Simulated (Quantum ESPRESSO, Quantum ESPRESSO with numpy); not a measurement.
# AlAs under uniaxial strain along [110], part 3 of 3

How do the gap, the valleys and the masses of AlAs change under stress along [110]? The cell was relaxed beforehand at this level; its volume lies 3.6 % over that of the starting entry.

Quantum ESPRESSO 7.5; DFT PBE, scalar-relativistic, plane waves, PseudoDojo norm-conserving pseudopotentials, table sr-pbe-0.4.1-standard.

So far, gap (eV): step 4 (band edges, strain +0 %) 1.49; step 8 (strain 0.005) 1.47; step 10 (strain -0.01) 1.41; step 12 (strain 0.01) 1.44; step 14 (strain -0.015) 1.37.

## Step 16: Band edges, strain +1.5 %

bands.in reads:

```
&control
  verbosity = 'high'
   calculation = 'bands'
   prefix = 'x'
   outdir = './tmp'
   pseudo_dir = './pseudo'
/
&system
  nbnd = 17
   ibrav = 0
   nat = 2
   ntyp = 2
   ecutwfc = 84.0
   occupations = 'smearing'
   smearing = 'gaussian'
   degauss = 0.001
/
&electrons
  diago_full_acc = .true.
  diago_thr_init = 1.0d-9
   conv_thr = 1.0d-10
   mixing_beta = 0.7
   electron_maxstep = 100
/
ATOMIC_SPECIES
 Al     26.9815  Al.upf
 As     74.9216  As.upf
CELL_PARAMETERS angstrom
     0.021729113    2.884960823    2.844239861
     2.884960823    0.021729113    2.844239861
     2.906689936    2.906689936    0.000000000
ATOMIC_POSITIONS crystal
 Al    -0.001057288  -0.001057288   0.001057288
 As     0.751057288   0.751057288   0.748942712
K_POINTS crystal
 212
   0.000000000  0.500000000  0.500000000 1
   0.000138332  0.518366231  0.518504563 1
   0.018366231  0.500138332  0.518504563 1
   0.018106993  0.518106993  0.500000000 1
   0.013084702  0.513084702  0.526169404 1
  -0.012889071  0.512889071  0.500000000 1
   0.012901393  0.525790464  0.513084702 1
  -0.012705762  0.500183309  0.513084702 1
      [... 204 more points cut here ...]
```

Started as:

```bash
OMP_NUM_THREADS=1 mpirun -n 4 pw.x -nk 4 -in bands.in > bands.out
```

What it wrote:

```text
[banner, memory and clock lines left out]
Program PWSCF v.7.5

     Atomic positions and unit cell read from directory:
     ./tmp/x.save/

     Message from routine setup:
     using ibrav=0 with symmetry is DISCOURAGED, use correct ibrav instead

     G-vector sticks info

     bravais-lattice index     =            0
     lattice parameter (alat)  =       7.6559  a.u.
     unit-cell volume          =     319.4832 (a.u.)^3
     number of atoms/cell      =            2
     number of atomic types    =            2
     number of electrons       =        18.00
[...]
k = 0.7280-0.0053-0.0000 (  4148 PWs)   bands (ev):

   -28.4098 -28.4097 -28.4056 -28.4014 -28.3971  -3.7896   0.7465   3.9967
[...]
18.8607

          k = 0.7022 0.0205-0.0000 (  4146 PWs)   bands (ev):

[...]
18.9804

          k = 0.7022-0.0053 0.0258 (  4148 PWs)   bands (ev):

[...]
19.0209

     [... levels at further points cut ...]
          k = 0.0112-0.0112-0.0112 (  4165 PWs)   bands (ev):

   -28.4111 -28.4099 -28.4064 -28.4012 -28.3976  -5.5923   5.9599   6.0362
     6.0773   7.7745  10.1942  10.2555  10.3517  14.7176  14.8569  15.1008
    17.2465

     XML data file, pseudopotentials, collected wavefunctions
```

Run time: 39 s. Hardware: 4 MPI ranks of Arm Neoverse V2, shared host; peak memory 0.1 GiB.

Principal masses from central differences at 0.008 and 0.03 1/Å; none where several bands meet, where no mass tensor could be fitted or where the gap at the point is too small for a parabola; 0.04 and 0.08 1/Å away from Γ, extrapolated to zero step, since the plane-wave count jumps with k; none for the valence maximum, since another band lies close below it and the curvature changes within a few kT or between the two step lengths. Band extrema:

```tsv
band	point	k1	k2	k3	valleys in the zone	degeneracy	E - E_VBM (eV)	direct gap there (eV)	m1 (m_e)	m2 (m_e)	m3 (m_e)	DOS mass of one valley (m_e)	conductivity mass (m_e)	non-parabolicity (1/eV)
conduction	(0,0.5,0.5)	0	0.5	0.5	2	1	1.486	3.576	0.24	0.243	0.896	0.374	0.319	-
conduction	(0.5,0.5,0)	0.5	0.5	0	1	1	1.407	3.506	0.206	0.317	0.918	0.391	0.33	-
conduction	Γ	0	0	0	1	1	1.659	1.659	0.0959	0.0991	0.105	0.0999	0.0999	0.7
valence	Γ	0	0	0	1	1	0	1.659	-	-	-	-	-	-
```

The gap is 1.407 eV, -88 meV against the first member of the series.

## Step 17: Cell, strain -2 %

The cell differs from the one that the last finished run ended in (c 4.111 → 3.969 Å, α 59.5 → 60.7°, β 59.5 → 60.7°; other edges change by under 0.2 %).

relax.in reads:

```
&control
   calculation = 'relax'
   prefix = 'x'
   outdir = './tmp'
   pseudo_dir = './pseudo'
   tprnfor = .true.
   tstress = .true.
   forc_conv_thr = 1.5d-04
   etot_conv_thr = 1.0d-06
   nstep = 40
/
&system
   ibrav = 0
   nat = 2
   ntyp = 2
   ecutwfc = 84.0
   occupations = 'smearing'
   smearing = 'gaussian'
   degauss = 0.001
/
&electrons
   conv_thr = 1.0d-10
   mixing_beta = 0.7
   electron_maxstep = 100
/
&ions
/
ATOMIC_SPECIES
 Al     26.9815  Al.upf
 As     74.9216  As.upf
CELL_PARAMETERS angstrom
    -0.029296867    2.835756115    2.890116432
     2.835756115   -0.029296867    2.890116432
     2.806459248    2.806459248    0.000000000
ATOMIC_POSITIONS crystal
 Al     0.000000000   0.000000000   0.000000000
 As     0.750000000   0.750000000   0.750000000
K_POINTS automatic
 6 6 6 0 0 0
```

Started as:

```bash
OMP_NUM_THREADS=1 mpirun -n 4 pw.x -nk 4 -in relax.in > relax.out
```

What it wrote:

```text
[banner, memory and clock lines left out]
Program PWSCF v.7.5

     Message from routine setup:
     using ibrav=0 with symmetry is DISCOURAGED, use correct ibrav instead

     G-vector sticks info

     bravais-lattice index     =            0
     lattice parameter (alat)  =       7.6517  a.u.
     unit-cell volume          =     313.6414 (a.u.)^3
     number of atoms/cell      =            2
     number of atomic types    =            2
[...]
bfgs converged in   5 scf cycles and   4 bfgs steps
     (criteria: energy <  1.0E-06 Ry, force <  1.5E-04 Ry/Bohr)

     End of BFGS Geometry Optimization

     Final energy             =    -216.8393635874 Ry

     File ./tmp/x.bfgs deleted, as requested
Begin final coordinates

ATOMIC_POSITIONS (crystal)
Al               0.0014631307        0.0014631307       -0.0014631307
As               0.7485368693        0.7485368693        0.7514631307
End final coordinates

     XML data file, charge density, pseudopotentials, collected wavefunctions
[key lines of the parts left out:]
!    total energy              =    -216.83936359 Ry
the Fermi energy is     6.7733 ev
convergence has been achieved in   3 iterations
```

Wall time 32 s (4 MPI ranks); peak memory 0.1 GiB; 2.1 min of CPU time.

With a free strain of +0.05 % and +0.92 %, built into this cell, the stress on the free axes is gone.

## Step 18: Band edges, strain -2 %

bands.in reads:

```
&control
  verbosity = 'high'
   calculation = 'bands'
   prefix = 'x'
   outdir = './tmp'
   pseudo_dir = './pseudo'
/
&system
  nbnd = 17
   ibrav = 0
   nat = 2
   ntyp = 2
   ecutwfc = 84.0
   occupations = 'smearing'
   smearing = 'gaussian'
   degauss = 0.001
/
&electrons
  diago_full_acc = .true.
  diago_thr_init = 1.0d-9
   conv_thr = 1.0d-10
   mixing_beta = 0.7
   electron_maxstep = 100
/
ATOMIC_SPECIES
 Al     26.9815  Al.upf
 As     74.9216  As.upf
CELL_PARAMETERS angstrom
    -0.029296867    2.835756115    2.890116432
     2.835756115   -0.029296867    2.890116432
     2.806459248    2.806459248    0.000000000
ATOMIC_POSITIONS crystal
 Al     0.001463131   0.001463131  -0.001463131
 As     0.748536869   0.748536869   0.751463131
K_POINTS crystal
 212
   0.000000000  0.500000000  0.500000000 1
  -0.000186510  0.518052984  0.517866474 1
   0.018052984  0.499813490  0.517866474 1
   0.018399053  0.518399053  0.500000000 1
   0.012633505  0.512633505  0.525267011 1
  -0.012897270  0.512897270  0.500000000 1
   0.012878213  0.525775482  0.512633505 1
  -0.013141977  0.499755293  0.512633505 1
      [... 204 more points cut here ...]
```

Started as:

```bash
OMP_NUM_THREADS=1 mpirun -n 4 pw.x -nk 4 -in bands.in > bands.out
```

What it wrote:

```text
[banner, memory and clock lines left out]
Program PWSCF v.7.5

     Atomic positions and unit cell read from directory:
     ./tmp/x.save/

     Message from routine setup:
     using ibrav=0 with symmetry is DISCOURAGED, use correct ibrav instead

     G-vector sticks info

     bravais-lattice index     =            0
     lattice parameter (alat)  =       7.6517  a.u.
     unit-cell volume          =     313.6414 (a.u.)^3
     number of atoms/cell      =            2
     number of atomic types    =            2
     number of electrons       =        18.00
[...]
k = 0.7398 0.0074-0.0000 (  4087 PWs)   bands (ev):

   -28.2156 -28.2099 -28.2098 -28.2015 -28.1995  -3.5998   0.9525   4.0828
[...]
19.1221

          k = 0.7140 0.0332-0.0000 (  4090 PWs)   bands (ev):

[...]
19.2689

          k = 0.7140 0.0074 0.0258 (  4086 PWs)   bands (ev):

[...]
19.3417

     [... levels at further points cut ...]
          k = 0.0112-0.0112-0.0112 (  4069 PWs)   bands (ev):

   -28.2159 -28.2113 -28.2105 -28.2024 -28.1993  -5.4935   6.1396   6.1741
     6.3565   8.1071  10.3686  10.5295  10.6030  15.0048  15.0466  15.3927
    17.3155

     XML data file, pseudopotentials, collected wavefunctions
```

Elapsed: 38 s, on 4 MPI ranks; peak memory 0.1 GiB; 2.6 min of CPU time.

Principal masses from central differences at 0.008 and 0.03 1/Å; none where several bands meet, where no mass tensor could be fitted or where the gap at the point is too small for a parabola; 0.04 and 0.08 1/Å away from Γ, extrapolated to zero step, since the plane-wave count jumps with k. Band extrema:

```tsv
band	point	k1	k2	k3	valleys in the zone	degeneracy	E - E_VBM (eV)	direct gap there (eV)	m1 (m_e)	m2 (m_e)	m3 (m_e)	DOS mass of one valley (m_e)	conductivity mass (m_e)	non-parabolicity (1/eV)
conduction	(0,0.5,0.5)	0	0.5	0.5	2	1	1.325	3.605	0.243	0.247	0.891	0.376	0.323	-
conduction	(0.5,0.5,0)	0.5	0.5	0	1	1	1.394	3.426	0.189	0.314	0.857	0.37	0.311	-
conduction	Γ	0	0	0	1	1	1.715	1.715	0.0986	0.106	0.113	0.106	0.106	0.68
valence	Γ	0	0	0	1	1	0	1.715	0.0906	0.505	5.46	0.63	0.227	4.1
```

The gap is 1.325 eV, -169 meV against the first member of the series.

## Step 19: Cell, strain +2 %

The cell differs from the one that the last finished run ended in (c 3.969 → 4.131 Å, α 60.7 → 59.4°, β 60.7 → 59.4°; other edges change by under 0.2 %).

Changes to relax.in since step 17:

```diff
@@ -31,5 +31,5 @@
 CELL_PARAMETERS angstrom
-    -0.029296867    2.835756115    2.890116432
-     2.835756115   -0.029296867    2.890116432
-     2.806459248    2.806459248    0.000000000
+     0.028985628    2.892022978    2.837440872
+     2.892022978    0.028985628    2.837440872
+     2.921008606    2.921008606    0.000000000
 ATOMIC_POSITIONS crystal
```

Started as:

```bash
OMP_NUM_THREADS=1 mpirun -n 4 pw.x -nk 4 -in relax.in > relax.out
```

What it wrote:

```text
[banner, memory and clock lines left out]
Program PWSCF v.7.5

     Message from routine setup:
     using ibrav=0 with symmetry is DISCOURAGED, use correct ibrav instead

     G-vector sticks info

     bravais-lattice index     =            0
     lattice parameter (alat)  =       7.6565  a.u.
     unit-cell volume          =     320.2678 (a.u.)^3
     number of atoms/cell      =            2
     number of atomic types    =            2
[...]
bfgs converged in   5 scf cycles and   4 bfgs steps
     (criteria: energy <  1.0E-06 Ry, force <  1.5E-04 Ry/Bohr)

     End of BFGS Geometry Optimization

     Final energy             =    -216.8394101798 Ry

     File ./tmp/x.bfgs deleted, as requested
Begin final coordinates

ATOMIC_POSITIONS (crystal)
Al              -0.0014059036       -0.0014059036        0.0014059036
As               0.7514059036        0.7514059036        0.7485940964
End final coordinates

     XML data file, charge density, pseudopotentials, collected wavefunctions
[key lines of the parts left out:]
!    total energy              =    -216.83941018 Ry
the Fermi energy is     6.4518 ev
convergence has been achieved in   2 iterations
```

The job ended after 31 s (4 MPI ranks; peak memory 0.1 GiB).

With a free strain of -0.02 % and -0.92 %, built into this cell, the stress on the free axes is gone.

## Step 20: Band edges, strain +2 %

bands.in reads:

```
&control
  verbosity = 'high'
   calculation = 'bands'
   prefix = 'x'
   outdir = './tmp'
   pseudo_dir = './pseudo'
/
&system
  nbnd = 17
   ibrav = 0
   nat = 2
   ntyp = 2
   ecutwfc = 84.0
   occupations = 'smearing'
   smearing = 'gaussian'
   degauss = 0.001
/
&electrons
  diago_full_acc = .true.
  diago_thr_init = 1.0d-9
   conv_thr = 1.0d-10
   mixing_beta = 0.7
   electron_maxstep = 100
/
ATOMIC_SPECIES
 Al     26.9815  Al.upf
 As     74.9216  As.upf
CELL_PARAMETERS angstrom
     0.028985628    2.892022978    2.837440872
     2.892022978    0.028985628    2.837440872
     2.921008606    2.921008606    0.000000000
ATOMIC_POSITIONS crystal
 Al    -0.001405904  -0.001405904   0.001405904
 As     0.751405904   0.751405904   0.748594096
K_POINTS crystal
 212
   0.000000000  0.500000000  0.500000000 1
   0.000184528  0.518411190  0.518595718 1
   0.018411190  0.500184528  0.518595718 1
   0.018063710  0.518063710  0.500000000 1
   0.013149159  0.513149159  0.526298317 1
  -0.012888196  0.512888196  0.500000000 1
   0.012903453  0.525791649  0.513149159 1
  -0.012642490  0.500245706  0.513149159 1
      [... 204 more points cut here ...]
```

Started as:

```bash
OMP_NUM_THREADS=1 mpirun -n 4 pw.x -nk 4 -in bands.in > bands.out
```

What it wrote:

```text
[banner, memory and clock lines left out]
Program PWSCF v.7.5

     Atomic positions and unit cell read from directory:
     ./tmp/x.save/

     Message from routine setup:
     using ibrav=0 with symmetry is DISCOURAGED, use correct ibrav instead

     G-vector sticks info

     bravais-lattice index     =            0
     lattice parameter (alat)  =       7.6565  a.u.
     unit-cell volume          =     320.2678 (a.u.)^3
     number of atoms/cell      =            2
     number of atomic types    =            2
     number of electrons       =        18.00
[...]
k = 0.7263-0.0070-0.0000 (  4158 PWs)   bands (ev):

   -28.4361 -28.4354 -28.4304 -28.4275 -28.4220  -3.8136   0.7197   3.9870
[...]
18.8402

          k = 0.7006 0.0188-0.0000 (  4158 PWs)   bands (ev):

[...]
18.9185

          k = 0.7006-0.0070 0.0258 (  4156 PWs)   bands (ev):

[...]
18.9680

     [... levels at further points cut ...]
          k = 0.0112-0.0112-0.0112 (  4165 PWs)   bands (ev):

   -28.4374 -28.4357 -28.4312 -28.4274 -28.4225  -5.6048   5.9109   6.0215
     6.0644   7.7240  10.1428  10.2262  10.3515  14.6804  14.7861  15.1087
    17.1784

     XML data file, pseudopotentials, collected wavefunctions
```

Elapsed: 39 s, on 4 MPI ranks; peak memory 0.1 GiB; 2.6 min of CPU time.

Principal masses from central differences at 0.008 and 0.03 1/Å; none where several bands meet, where no mass tensor could be fitted or where the gap at the point is too small for a parabola; 0.04 and 0.08 1/Å away from Γ, extrapolated to zero step, since the plane-wave count jumps with k; none for the valence maximum, since another band lies close below it and the curvature changes within a few kT or between the two step lengths. Band extrema:

```tsv
band	point	k1	k2	k3	valleys in the zone	degeneracy	E - E_VBM (eV)	direct gap there (eV)	m1 (m_e)	m2 (m_e)	m3 (m_e)	DOS mass of one valley (m_e)	conductivity mass (m_e)	non-parabolicity (1/eV)
conduction	(0,0.5,0.5)	0	0.5	0.5	2	1	1.484	3.571	0.239	0.243	0.896	0.373	0.318	-
conduction	(0.5,0.5,0)	0.5	0.5	0	1	1	1.373	3.472	0.197	0.35	0.923	0.399	0.333	-
conduction	Γ	0	0	0	1	1	1.621	1.621	0.094	0.0979	0.106	0.0991	0.0989	0.71
valence	Γ	0	0	0	1	1	0	1.621	-	-	-	-	-	-
```

The gap is 1.373 eV, -122 meV against the first member of the series.

## Step 21: The series

This step: DFT PBE, scalar-relativistic, plane waves, PseudoDojo norm-conserving pseudopotentials, table sr-pbe-0.4.1-standard (Quantum ESPRESSO with numpy post-processing).

Strain along 110 imposed, the two axes across it free; first free axis [1-10], second 001. Series, by row:

```tsv
imposed strain	strain of the first free axis	strain of the second free axis	pressure (GPa)	volume (Å³/atom)	gap (eV)	VBM	CBM	electron conductivity mass (m_e)	hole conductivity mass (m_e)	next valence level below the top (eV)	next conduction valley above the bottom (eV)
-0.02	4.60e-4	0.00921	0.75	23.24	1.325	Γ	(0,0.5,0.5)	0.323	0.227	-	0.0681
-0.015	3.40e-4	0.007	0.56	23.3	1.37	Γ	(0,0.5,0.5)	0.322	0.227	-	0.0553
-0.01	2.30e-4	0.00476	0.37	23.37	1.413	Γ	(0,0.5,0.5)	0.322	0.227	0.0838	0.0399
-0.005	2.30e-4	0.00248	0.18	23.43	1.454	Γ	(0,0.5,0.5)	0.321	-	0.0419	0.0215
0	1.00e-4	1.30e-4	0.01	23.49	1.495	Γ	(0,-0.5,0.5)	0.321	0.791	-	0.2743
0.005	-5.00e-5	-0.00212	-0.16	23.55	1.469	Γ	(0.5,0.5,0)	0.324	-	0.0024	0.023
0.01	-1.00e-4	-0.00446	-0.33	23.61	1.439	Γ	(0.5,0.5,0)	0.327	-	0.0057	0.0499
0.015	-1.80e-4	-0.00681	-0.5	23.67	1.407	Γ	(0.5,0.5,0)	0.33	-	0.0087	0.0793
0.02	-2.40e-4	-0.00918	-0.66	23.73	1.373	Γ	(0.5,0.5,0)	0.333	-	0.0117	0.1116
```

## Step 22: What came out

```
strain -2 %   : gap 1.325 eV, electron conductivity mass 0.323 mₑ
strain -1.5 % : gap 1.370 eV, electron conductivity mass 0.322 mₑ
strain -1 %   : gap 1.413 eV, electron conductivity mass 0.322 mₑ
strain -0.5 % : gap 1.454 eV, electron conductivity mass 0.321 mₑ
strain +0 %   : gap 1.495 eV, electron conductivity mass 0.321 mₑ
strain +0.5 % : gap 1.469 eV, electron conductivity mass 0.324 mₑ
strain +1 %   : gap 1.439 eV, electron conductivity mass 0.327 mₑ
strain +1.5 % : gap 1.407 eV, electron conductivity mass 0.33 mₑ
strain +2 %   : gap 1.373 eV, electron conductivity mass 0.333 mₑ
```

What this shows: Under compression the gap changes by -85 meV for each per cent of compression (line through 5 points, worst residual 1 meV). Under tension the gap changes by -61 meV for each per cent of tension (line through 5 points, worst residual 3 meV). At small strain [1-10] responds with -0.02 times the imposed strain, and [001] with -0.46 times. The strain splits the valence top: the next level lies 84 meV below it at -1 % and 6 meV below it at +1 %. Without spin–orbit coupling, spacings that are not well above its splitting, and the hole masses, are not those of the real crystal. The structure type is kept, and no dislocations or phase changes relieve the strain. The electron mass in the table averages three directions; which valleys are lowest decides the masses in and across the plane. Masses in the series are curvatures where the edge is a single band and thermal averages where it is degenerate or crowded, so they are not all alike in kind. Semilocal functionals usually give gaps that are too small, and light masses that are too light along with them. Spin–orbit coupling is left out, which can shift and split bands of the heavier elements.

[Launcher and loader lines and one remark on files are left out of these logs.]

[Logs are printed without paths, hosts, clocks, repeated set-up lines and the standing remarks that a program may print on its own settings, such as how far it seeks lower states.]

[Hosts, paths, dates, database ids (printed as entryN), source tags and the programs' standing remarks are cut or masked in the printed files.]
